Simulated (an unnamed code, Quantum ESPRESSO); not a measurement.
Records of electronic-structure calculations.

MnPt (P4/mmm): electron–phonon coupling with Quantum ESPRESSO. It takes space group P4/mmm (No. 123, tetragonal). Conventional cell: a = 2.852 Å, b = 2.852 Å, c = 3.525 Å, α = 90.00°, β = 90.00°, γ = 90.00°. Nearest to Mn lie 8 Pt at 2.68 Å and 4 Mn at 2.85 Å. Nearest to Pt lie 8 Mn at 2.68 Å and 4 Pt at 2.85 Å. Farther neighbours are not listed. The calculation used DFT PBEsol, scalar-relativistic, plane waves, PAW (and 1 further level or step) in the unnamed code and Quantum ESPRESSO 7.5, with cutoff 420 eV, 6×6×4 k-mesh, cold occupations, smearing width 0.2 eV, collinear spin, 8×8×8 scattering mesh, electron occupations off, 2×2×2 q-mesh, starting moments 4.03 0.45 μB in one of its runs. The run is PBEsol, q 2×2×2, k 6×6×4, scattering 8×8×8 (cold smearing of 0.2 eV). The coupling constant λ is spin up: 0.108; spin down: 0.632, the log mean phonon energy ħω_log is spin up: 12.9 meV; spin down: 6.67 meV and the states at the Fermi level are spin up: 0.489 states/eV/spin/cell; spin down: 0.724 states/eV/spin/cell. The resistivity at 300 K is 8.88, 8.88, 5.31 μΩ cm (xx, yy, zz) and the Drude plasma energy is spin up: 3.51, 3.51, 4.40 eV (xx, yy, zz); spin down: 1.86, 1.86, 5.30 eV (xx, yy, zz). The resistivity times mean free path is 19.3, 19.3, 6.74 × 10⁻¹⁶ Ω m² (xx, yy, zz). The Hall coefficient at 300 K is -21, -21, -5.2 (field along x, y, z) × 10⁻¹¹ m³/C, the change between its two finest scattering meshes is λ 57 %, resistivity at 300 K 258 % and the time of that run is 83 s. The coupling λ by Gaussian sums at 0.2 eV, Quantum ESPRESSO, GBRV, cutoff 707 eV, q 2×2×2, k 8×8×6 is 0.691 and the coupling λ by Gaussian sums at 0.2 eV, Quantum ESPRESSO, GBRV, cutoff 408 eV, q 2×2×2, k 8×8×6 is 0.678. On the last rung that gave a resistivity at the base settings (q 2×2×2, k 6×6×4, scattering 8×8×8), MnPt (P4/mmm) has λ = 0.42 and a phonon-limited resistivity of 7.69 μΩ cm at 300 K. Under gradient-corrected functionals ph.x can misplace modes where the density is low; no frozen-phonon run checks these frequencies. The run is spin-polarised, with a total moment of 4.27 μB a cell (absolute 4.33). The program's warnings: eigensolver not converged, magnetic order settling ended and stability check not made. The resistivity is not converged: the component that moves most changes by 258 % between the two finest meshes at 300 K. No spin–orbit coupling, which matters for Pt. In the run quoted no mode is imaginary at the wavevectors of the 2×2×2 mesh; wavevectors off that mesh are interpolated. Only scattering by harmonic phonons counts; impurities, grain boundaries, magnons and spin disorder and thermal expansion are left out. The magnetic order is the one started from and need not be the ground state.

```
Mn Pt
1.0
     2.85240    0.00000    0.00000
     0.00000    2.85240    0.00000
     0.00000    0.00000    3.52479
Mn Pt
1 1
Cartesian
  0.0000 0.0000 0.0000
  1.4262 1.4262 1.7624
```

Wall times in the study that this comes from, which may hold more runs than are used here (PBEsol, spin-polarised, MnPt, 2 atoms), on shared hosts:

| program | run | k-mesh | cutoff | q-mesh | dense mesh | hardware | runs | wall time |
| --- | --- | --- | --- | --- | --- | --- | --- | --- |
| unnamed code | SCF | 6×6×6 | 420 eV | – | – | 4 threads of Arm Neoverse V2 | 1 | 1.9 s |
| unnamed code | cell relaxation | 10×10×8 | 420 eV | – | – | 4 threads of Arm Neoverse V2 | 2 | 7.1 to 12 s each |
| unnamed code | DFPT phonons and electron-phonon coupling | 6×6×4 | 420 eV | 2×2×2 | 8×8×8 | 4 threads of Arm Neoverse V2 | 1 | 83 s |

Each time is that of one step. Some steps read the files of earlier runs, which need not all be listed here.

[Logs are printed without paths, hosts, clocks, repeated set-up lines and the standing remarks that a program may print on its own settings, such as how far it seeks lower states.]

[Hosts, paths, dates, database ids (printed as entryN), source tags and the programs' standing remarks are cut or masked in the printed files.]
